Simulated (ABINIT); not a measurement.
# GaP (F-43m): G0W0 in ABINIT against the wavefunction cutoff in GW

Aim: move the wavefunction cutoff in GW of a G0W0 run on GaP (F-43m) over a wide range.

Method: PBE and many-body steps on it, plane waves, in ABINIT 10.8.3.

### Step 1. The starting structure

Symmetry: F-43m, No. 216, cubic system. The conventional cell has a = 5.450 Å, b = 5.450 Å, c = 5.450 Å, α = 90.00°, β = 90.00°, γ = 90.00°. Nearest to Ga lie 4 P at 2.36 Å. P has 4 Ga at 2.36 Å nearest. Farther neighbours are not listed.

As a file:

```cif
data_structure
_symmetry_space_group_name_H-M 'F-43m'
_symmetry_Int_Tables_number 216
_cell_length_a 5.4505
_cell_length_b 5.4505
_cell_length_c 5.4505
_cell_angle_alpha 90.000
_cell_angle_beta 90.000
_cell_angle_gamma 90.000
_cell_volume 161.92
loop_
_atom_site_label
_atom_site_type_symbol
_atom_site_symmetry_multiplicity
_atom_site_Wyckoff_symbol
_atom_site_fract_x
_atom_site_fract_y
_atom_site_fract_z
_atom_site_occupancy
Ga1 Ga 4 a 0.00000 0.00000 0.00000 1
P1 P 4 d 0.25000 0.25000 0.75000 1
```

The cell and positions come from the Crystallography Open Database and are kept as given unless a step says otherwise.

### Step 2. Screening, 4×4×4 mesh, 74 bands, screening to 163.3 eV

This step: ABINIT 10.8.3; RPA screening on PBE, plane waves, norm-conserving pseudopotentials.

The RPA dielectric matrix is built and inverted for each q.

run.abi

```
acell 3*1.0 Angstrom
rprim 
  0.000000000000 2.725250000000 2.725250000000
  2.725250000000 0.000000000000 2.725250000000
  2.725250000000 2.725250000000 0.000000000000
ntypat 2
znucl 31 15
natom 2
typat 1 2
xred 
  0.000000000000 0.000000000000 0.000000000000
  0.250000000000 0.250000000000 0.250000000000
pp_dirpath "pseudos"
pseudos "Ga.upf, P.upf"
ecut 36
ngkpt 4 4 4
nshiftk 1
shiftk 0 0 0
kptopt 1
chksymbreak 0
istwfk *1
occopt 1
irdwfk 1
optdriver 3
nband 74
ecuteps 6
inclvkb 2
awtr 1
symchi 1
ecutwfn 10.8
indata_prefix "in"
outdata_prefix "out"
tmpdata_prefix "tmp"
```

The run is started by

```
OMP_NUM_THREADS=1 mpirun -n 8 abinit run.abi > log
```

The program printed:

```text
.Version 10.8.3 of ABINIT. v10.8.2 released Aug 2026.

 Symmetries : space group F-4 3 m (#216); Bravais cF (face-center cubic)
[... echo of the input left out ...]
== DATASET  1 ==================================================================
-   mpi_nproc: 8, omp_nthreads: 1 (-1 if OMP is not activated)

--- !DatasetInfo
iteration_state: {dtset: 1, }
dimensions: {natom: 2, nkpt: 8, mband: 74, nsppol: 1, nspinor: 1, nspden: 1, mpw: 477, }
cutoff_energies: {ecut:  10.8, pawecutdg:  -1.0, }
electrons: {nelect:   1.80000000E+01, charge:   0.00000000E+00, occopt:   1.00000000E+00, tsmear:   1.00000000E-02, }

 SCREENING: Calculation of the susceptibility and dielectric matrices

 Based on a program developped by R.W. Godby, V. Olevano, G. Onida, and L. Reining.
 Incorporated in ABINIT by V. Olevano, G.-M. Rignanese, and M. Torrent.
.Using double precision arithmetic ; gwpc =  8

[... cell and pseudopotentials left out ...]
--------------------------------------------------------------------------------

 ==== K-mesh for the wavefunctions ====
 Number of points in the irreducible wedge :     8
[... list of points left out ...]
 Together with 24 symmetry operations and time-reversal symmetry
 yields    64 points in the full Brillouin Zone.

 ==== Q-mesh for the screening function ====
 Number of points in the irreducible wedge :     8
[... list of points left out ...]
 Together with 24 symmetry operations and time-reversal symmetry
 yields    64 points in the full Brillouin Zone.

 setmesh: FFT mesh size selected  =    20x   20x   20
          total number of points  =         8000

 vcoul_init : cutoff-mode = AUXILIARY_FUNCTION
 q-points for optical limit:   1
     1)      0.000010    0.000020    0.000030

- screening: taking advantage of time-reversal symmetry
- Maximum band index for partially occupied states nbvw = 9
- Remaining bands to be divided among processors   nbcw = 65
- Number of bands treated by each node ~8

 Number of electrons calculated from density =   16.6185; Expected =   18.0000
 average of density, n =  0.060834
 r_s =    1.5773
 omega_plasma =   23.7919 [eV]

 calculating chi0 at frequencies [eV] :
  1    0.000000E+00    0.000000E+00
  2    0.000000E+00    2.379187E+01

--------------------------------------------------------------------------------
  q-point number  1        q = ( 0.000000, 0.000000, 0.000000) [r.l.u.]
--------------------------------------------------------------------------------
[... chi0 elements left out ...]
 For q-point:  0.000010 0.000020 0.000030
  dielectric constant =  18.1981
  dielectric constant without local fields =  19.7679

  Average fulfillment of the sum rule on Im[epsilon] for q-point    1 :     59.05  [%]
[... wings left out ...]
  q-point number  2        q = ( 0.250000, 0.000000, 0.000000) [r.l.u.]
--------------------------------------------------------------------------------
[... chi0 elements left out ...]
  Average fulfillment of the sum rule on Im[epsilon] for q-point    2 :    109.15  [%]

 [... 6 further q-points ...]
```

The job ended after 3.7 s (8 MPI ranks of Intel Xeon Platinum 8488C (Sapphire Rapids), shared host; peak memory 0.67 GiB).

Numbers from this step:

```yaml
eps_infinity_with_local_fields_on_this_mesh_along_the_program_s_q_direction: 18.20
the_same_without_local_fields: 19.77
plasma_frequency: 23.79 eV
plane_waves_in_the_screening_matrix: 181
```

Local fields lower ε∞ by 8 %. On a Γ-centred mesh this coarse the value itself is usually too large, while a short band sum pulls it down.

### Step 3. 10.8 Ha

This step: G0W0 on PBE, plane waves, norm-conserving pseudopotentials.

Edit run.abi of step 2 so:

```diff
@@ -23,8 +23,17 @@
 irdwfk 1
-optdriver 3
+optdriver 4
 nband 74
+gwcalctyp 0
+ecutsigx 10.8
+symsigma 1
+nkptgw 2
+kptgw 
+  0.0000000000 0.0000000000 0.0000000000
+  0.5000000000 0.5000000000 0.0000000000
+bdgw 
+  7 13
+  8 11
 ecuteps 6
-inclvkb 2
-awtr 1
-symchi 1
+irdscr 1
+ppmodel 1
 ecutwfn 10.8
```

The program printed:

```text
.Version 10.8.3 of ABINIT. v10.8.2 released Aug 2026.

 Symmetries : space group F-4 3 m (#216); Bravais cF (face-center cubic)
[... echo of the input left out ...]
== DATASET  1 ==================================================================
-   mpi_nproc: 8, omp_nthreads: 1 (-1 if OMP is not activated)

--- !DatasetInfo
iteration_state: {dtset: 1, }
dimensions: {natom: 2, nkpt: 8, mband: 74, nsppol: 1, nspinor: 1, nspden: 1, mpw: 477, }
cutoff_energies: {ecut:  10.8, pawecutdg:  -1.0, }
electrons: {nelect:   1.80000000E+01, charge:   0.00000000E+00, occopt:   1.00000000E+00, tsmear:   1.00000000E-02, }

 SIGMA: Calculation of the GW corrections

 Based on a program developped by R.W. Godby, V. Olevano, G. Onida, and L. Reining.
 Incorporated in ABINIT by V. Olevano, G.-M. Rignanese, and M. Torrent.
.Using double precision arithmetic ; gwpc =  8

[... cell and pseudopotentials left out ...]
--------------------------------------------------------------------------------

 ==== K-mesh for the wavefunctions ====
 Number of points in the irreducible wedge :     8
[... list of points left out ...]
 Together with 24 symmetry operations and time-reversal symmetry
 yields    64 points in the full Brillouin Zone.

 ==== Q-mesh for screening function ====
 Number of points in the irreducible wedge :     8
[... list of points left out ...]
 Together with 24 symmetry operations and time-reversal symmetry
 yields    64 points in the full Brillouin Zone.

 vcoul_init : cutoff-mode = AUXILIARY_FUNCTION
 q-points for optical limit:   1
     1)      0.000010    0.000020    0.000030
 setmesh: FFT mesh size selected  =    24x   24x   24
          total number of points  =        13824

 Number of electrons calculated from density =   16.6185; Expected =   18.0000
 average of density, n =  0.060834
 r_s =    1.5773
 omega_plasma =   23.7919 [eV]

 === KS Band Gaps ===
  >>>> For spin  1
   Minimum direct gap =   1.8169 [eV], located at k-point      :   0.0000  0.0000  0.0000
   Fundamental gap    =   1.6526 [eV], Top of valence bands at :   0.0000  0.0000  0.0000
                                       Bottom of conduction at :   0.5000  0.5000  0.0000
 SIGMA fundamental parameters:
 PLASMON POLE MODEL  1
 number of plane-waves for SigmaX                  459
 number of plane-waves for SigmaC and W            181
 number of plane-waves for wavefunctions           459
 number of bands                                    74
 number of independent spin polarizations            1
 number of spinorial components                      1
 number of k-points in IBZ                           8
 number of q-points in IBZ                           8
 number of symmetry operations                      24
 number of k-points in BZ                           64
 number of q-points in BZ                           64
 number of frequencies for dSigma/dE                 9
 frequency step for dSigma/dE [eV]                0.25
 number of omega for Sigma on real axis              0
 max omega for Sigma on real axis  [eV]           0.00
 zcut for avoiding poles [eV]                     0.10

 EPSILON^-1 parameters (SCR file):
 dimension of the eps^-1 matrix on file            181
 dimension of the eps^-1 matrix used               181
 number of plane-waves for wavefunctions           459
 number of bands                                    74
 number of q-points in IBZ                           8
 number of frequencies                               2
 number of real frequencies                          1
 number of imag frequencies                          1

 matrix elements of self-energy operator (all in [eV])

 Perturbative Calculation

--- !SelfEnergy_ee
iteration_state: {dtset: 1, }
kpoint     : [   0.000,    0.000,    0.000, ]
spin       : 1
KS_gap     :    1.817
QP_gap     :    2.482
Delta_QP_KS:    0.666
data: !SigmaeeData |
     Band     E0 <VxcDFT>   SigX SigC(E0)      Z dSigC/dE  Sig(E)    E-E0       E
        7   4.357 -12.436 -14.174   1.318   0.784  -0.275 -12.765  -0.330   4.028
        8   4.357 -12.436 -14.174   1.318   0.784  -0.275 -12.765  -0.330   4.028
        9   4.357 -12.436 -14.174   1.318   0.784  -0.275 -12.765  -0.330   4.028
       10   6.174 -12.631  -8.016  -4.189   0.789  -0.267 -12.295   0.336   6.510
       11   8.244 -11.022  -6.770  -4.021   0.796  -0.256 -10.839   0.184   8.428
       12   8.244 -11.022  -6.770  -4.021   0.796  -0.256 -10.839   0.184   8.428
       13   8.244 -11.022  -6.770  -4.021   0.796  -0.256 -10.839   0.184   8.428

--- !SelfEnergy_ee
iteration_state: {dtset: 1, }
kpoint     : [   0.500,    0.500,    0.000, ]
spin       : 1
KS_gap     :    4.335
QP_gap     :    5.149
Delta_QP_KS:    0.813
data: !SigmaeeData |
     Band     E0 <VxcDFT>   SigX SigC(E0)      Z dSigC/dE  Sig(E)    E-E0       E
        8   1.674 -11.562 -14.606   2.231   0.773  -0.294 -12.190  -0.629   1.046
        9   1.674 -11.562 -14.606   2.231   0.773  -0.294 -12.190  -0.629   1.046
       10   6.010  -9.192  -5.191  -3.773   0.810  -0.234  -9.007   0.185   6.194
       11   6.179 -10.425  -6.161  -3.879   0.803  -0.245 -10.116   0.309   6.488

== END DATASET(S) ==============================================================
================================================================================

 -outvars: echo values of variables after computation  --------
           etotal      0.0000000000E+00
            nband          74
             nkpt           8
          spgroup         216
 [... the other variables as echoed above ...]

 Calculation completed.
```

The job ended after 3.4 s (8 MPI ranks; peak memory 0.73 GiB; 26 s of CPU time).

Numbers from this step:

- G0W0 gap on the points computed: 2.166 eV
- starting gap on the mesh: 1.653 eV
- k of the valence top: 0, 0, 0
- k of the conduction bottom: 0.5, 0.5, 0
- Z at the valence top: 0.784
- Z at the conduction bottom: 0.81
- least direct G0W0 gap on the computed points: 2.482 eV

### Step 4. Screening, 4×4×4 mesh, 74 bands, screening to 163.3 eV

This step: RPA screening on PBE, plane waves, norm-conserving pseudopotentials.

Edit run.abi of step 3 so:

```diff
@@ -23,18 +23,9 @@
 irdwfk 1
-optdriver 4
+optdriver 3
 nband 74
-gwcalctyp 0
-ecutsigx 10.8
-symsigma 1
-nkptgw 2
-kptgw 
-  0.0000000000 0.0000000000 0.0000000000
-  0.5000000000 0.5000000000 0.0000000000
-bdgw 
-  7 13
-  8 11
 ecuteps 6
-irdscr 1
-ppmodel 1
-ecutwfn 10.8
+inclvkb 2
+awtr 1
+symchi 1
+ecutwfn 18
 indata_prefix "in"
```

The program printed:

```text
.Version 10.8.3 of ABINIT. v10.8.2 released Aug 2026.

 Symmetries : space group F-4 3 m (#216); Bravais cF (face-center cubic)
[... echo of the input left out ...]
== DATASET  1 ==================================================================
-   mpi_nproc: 8, omp_nthreads: 1 (-1 if OMP is not activated)

--- !DatasetInfo
iteration_state: {dtset: 1, }
dimensions: {natom: 2, nkpt: 8, mband: 74, nsppol: 1, nspinor: 1, nspden: 1, mpw: 1008, }
cutoff_energies: {ecut:  18.0, pawecutdg:  -1.0, }
electrons: {nelect:   1.80000000E+01, charge:   0.00000000E+00, occopt:   1.00000000E+00, tsmear:   1.00000000E-02, }

 SCREENING: Calculation of the susceptibility and dielectric matrices

 Based on a program developped by R.W. Godby, V. Olevano, G. Onida, and L. Reining.
 Incorporated in ABINIT by V. Olevano, G.-M. Rignanese, and M. Torrent.
.Using double precision arithmetic ; gwpc =  8

[... cell and pseudopotentials left out ...]
--------------------------------------------------------------------------------

 ==== K-mesh for the wavefunctions ====
 Number of points in the irreducible wedge :     8
[... list of points left out ...]
 Together with 24 symmetry operations and time-reversal symmetry
 yields    64 points in the full Brillouin Zone.

 ==== Q-mesh for the screening function ====
 Number of points in the irreducible wedge :     8
[... list of points left out ...]
 Together with 24 symmetry operations and time-reversal symmetry
 yields    64 points in the full Brillouin Zone.

 setmesh: FFT mesh size selected  =    24x   24x   24
          total number of points  =        13824

 vcoul_init : cutoff-mode = AUXILIARY_FUNCTION
 q-points for optical limit:   1
     1)      0.000010    0.000020    0.000030

- screening: taking advantage of time-reversal symmetry
- Maximum band index for partially occupied states nbvw = 9
- Remaining bands to be divided among processors   nbcw = 65
- Number of bands treated by each node ~8

 Number of electrons calculated from density =   17.8520; Expected =   18.0000
 average of density, n =  0.065349
 r_s =    1.5401
 omega_plasma =   24.6590 [eV]

 calculating chi0 at frequencies [eV] :
  1    0.000000E+00    0.000000E+00
  2    0.000000E+00    2.465904E+01

--------------------------------------------------------------------------------
  q-point number  1        q = ( 0.000000, 0.000000, 0.000000) [r.l.u.]
--------------------------------------------------------------------------------
[... chi0 elements left out ...]
 For q-point:  0.000010 0.000020 0.000030
  dielectric constant =  18.1685
  dielectric constant without local fields =  19.7314

  Average fulfillment of the sum rule on Im[epsilon] for q-point    1 :     55.45  [%]
[... wings left out ...]
  q-point number  2        q = ( 0.250000, 0.000000, 0.000000) [r.l.u.]
--------------------------------------------------------------------------------
[... chi0 elements left out ...]
  Average fulfillment of the sum rule on Im[epsilon] for q-point    2 :     69.07  [%]

 [... 6 further q-points ...]
```

It took 6.3 s on 8 MPI ranks; peak memory 0.81 GiB; 48 s of CPU time.

This step gave:

| Property | Result |
| --- | --- |
| ε∞ with local fields, on this mesh, along the program's q direction | 18.17 |
| the same without local fields | 19.73 |
| plasma frequency | 24.66 eV |
| plane waves in the screening matrix | 181 |

### Step 5. 18 Ha

The self-energy is evaluated for the states that the input lists, and the levels follow from it, in one-shot runs by the linearised quasiparticle equation.

This step: G0W0 on PBE, plane waves, norm-conserving pseudopotentials.

Edit run.abi of step 4 so:

```diff
@@ -23,8 +23,17 @@
 irdwfk 1
-optdriver 3
+optdriver 4
 nband 74
+gwcalctyp 0
+ecutsigx 18
+symsigma 1
+nkptgw 2
+kptgw 
+  0.0000000000 0.0000000000 0.0000000000
+  0.5000000000 0.5000000000 0.0000000000
+bdgw 
+  7 13
+  8 11
 ecuteps 6
-inclvkb 2
-awtr 1
-symchi 1
+irdscr 1
+ppmodel 1
 ecutwfn 18
```

The program printed:

```text
.Version 10.8.3 of ABINIT. v10.8.2 released Aug 2026.

 Symmetries : space group F-4 3 m (#216); Bravais cF (face-center cubic)
[... echo of the input left out ...]
== DATASET  1 ==================================================================
-   mpi_nproc: 8, omp_nthreads: 1 (-1 if OMP is not activated)

--- !DatasetInfo
iteration_state: {dtset: 1, }
dimensions: {natom: 2, nkpt: 8, mband: 74, nsppol: 1, nspinor: 1, nspden: 1, mpw: 1008, }
cutoff_energies: {ecut:  18.0, pawecutdg:  -1.0, }
electrons: {nelect:   1.80000000E+01, charge:   0.00000000E+00, occopt:   1.00000000E+00, tsmear:   1.00000000E-02, }

 SIGMA: Calculation of the GW corrections

 Based on a program developped by R.W. Godby, V. Olevano, G. Onida, and L. Reining.
 Incorporated in ABINIT by V. Olevano, G.-M. Rignanese, and M. Torrent.
.Using double precision arithmetic ; gwpc =  8

[... cell and pseudopotentials left out ...]
--------------------------------------------------------------------------------

 ==== K-mesh for the wavefunctions ====
 Number of points in the irreducible wedge :     8
[... list of points left out ...]
 Together with 24 symmetry operations and time-reversal symmetry
 yields    64 points in the full Brillouin Zone.

 ==== Q-mesh for screening function ====
 Number of points in the irreducible wedge :     8
[... list of points left out ...]
 Together with 24 symmetry operations and time-reversal symmetry
 yields    64 points in the full Brillouin Zone.

 vcoul_init : cutoff-mode = AUXILIARY_FUNCTION
 q-points for optical limit:   1
     1)      0.000010    0.000020    0.000030
 setmesh: FFT mesh size selected  =    27x   27x   27
          total number of points  =        19683

 Number of electrons calculated from density =   17.8520; Expected =   18.0000
[...]
number of omega for Sigma on real axis              0
 max omega for Sigma on real axis  [eV]           0.00
 zcut for avoiding poles [eV]                     0.10

 EPSILON^-1 parameters (SCR file):
 dimension of the eps^-1 matrix on file            181
 dimension of the eps^-1 matrix used               181
 number of plane-waves for wavefunctions           965
 number of bands                                    74
 number of q-points in IBZ                           8
 number of frequencies                               2
 number of real frequencies                          1
 number of imag frequencies                          1

 matrix elements of self-energy operator (all in [eV])

 Perturbative Calculation

--- !SelfEnergy_ee
iteration_state: {dtset: 1, }
kpoint     : [   0.000,    0.000,    0.000, ]
spin       : 1
KS_gap     :    1.817
QP_gap     :    2.328
Delta_QP_KS:    0.511
data: !SigmaeeData |
     Band     E0 <VxcDFT>   SigX SigC(E0)      Z dSigC/dE  Sig(E)    E-E0       E
        7   4.357 -12.762 -14.523   1.327   0.782  -0.280 -13.101  -0.339   4.018
        8   4.357 -12.762 -14.523   1.327   0.782  -0.280 -13.101  -0.339   4.018
        9   4.357 -12.762 -14.523   1.327   0.782  -0.280 -13.101  -0.339   4.018
[...]
--- !SelfEnergy_ee
iteration_state: {dtset: 1, }
kpoint     : [   0.500,    0.500,    0.000, ]
spin       : 1
KS_gap     :    4.335
QP_gap     :    5.145
Delta_QP_KS:    0.810
data: !SigmaeeData |
     Band     E0 <VxcDFT>   SigX SigC(E0)      Z dSigC/dE  Sig(E)    E-E0       E
[...]
10   6.010  -9.318  -5.409  -3.784   0.807  -0.239  -9.218   0.100   6.110
       11   6.179 -10.473  -6.316  -3.877   0.801  -0.249 -10.249   0.224   6.404

== END DATASET(S) ==============================================================
================================================================================

 -outvars: echo values of variables after computation  --------
           etotal      0.0000000000E+00
            nband          74
             nkpt           8
          spgroup         216
 [... the other variables as echoed above ...]

 Calculation completed.
```

Wall time 3.6 s (8 MPI ranks); peak memory 0.84 GiB.

This step gave:

```yaml
g0w0_gap_on_the_points_computed: 2.092 eV
starting_gap_on_the_mesh: 1.653 eV
k_of_the_valence_top: 0, 0, 0
k_of_the_conduction_bottom: 0.5, 0.5, 0
z_at_the_valence_top: 0.782
z_at_the_conduction_bottom: 0.807
least_direct_g0w0_gap_on_the_computed_points: 2.328 eV
```

The gap on the mesh goes from 1.65 eV to 2.09 eV, a correction of +0.44 eV.

[end of part 1 of 2]

[Paths, hosts, dates, memory and timing lines, banners, echoed tables and standing remarks are left out of the program output.]

[Logs are printed without paths, hosts, clocks, repeated set-up lines and the standing remarks that a program may print on its own settings, such as how far it seeks lower states.]

[Runs of the session that timed out or met a known fault of the program may be left out.]

[Hosts, paths, dates, database ids (printed as entryN), source tags and the programs' standing remarks are cut or masked in the printed files.]

[G0W0 gaps are taken among the corrected bands and points alone; a level outside them can change the order at an edge.]

[Where the unnamed code stands beside ABINIT at settings called matched, ABINIT's density can come from a denser mesh and the files from another edition; pairs whose starting gaps differed by over 0.03 eV were left out, so agreement reads better than it is.]
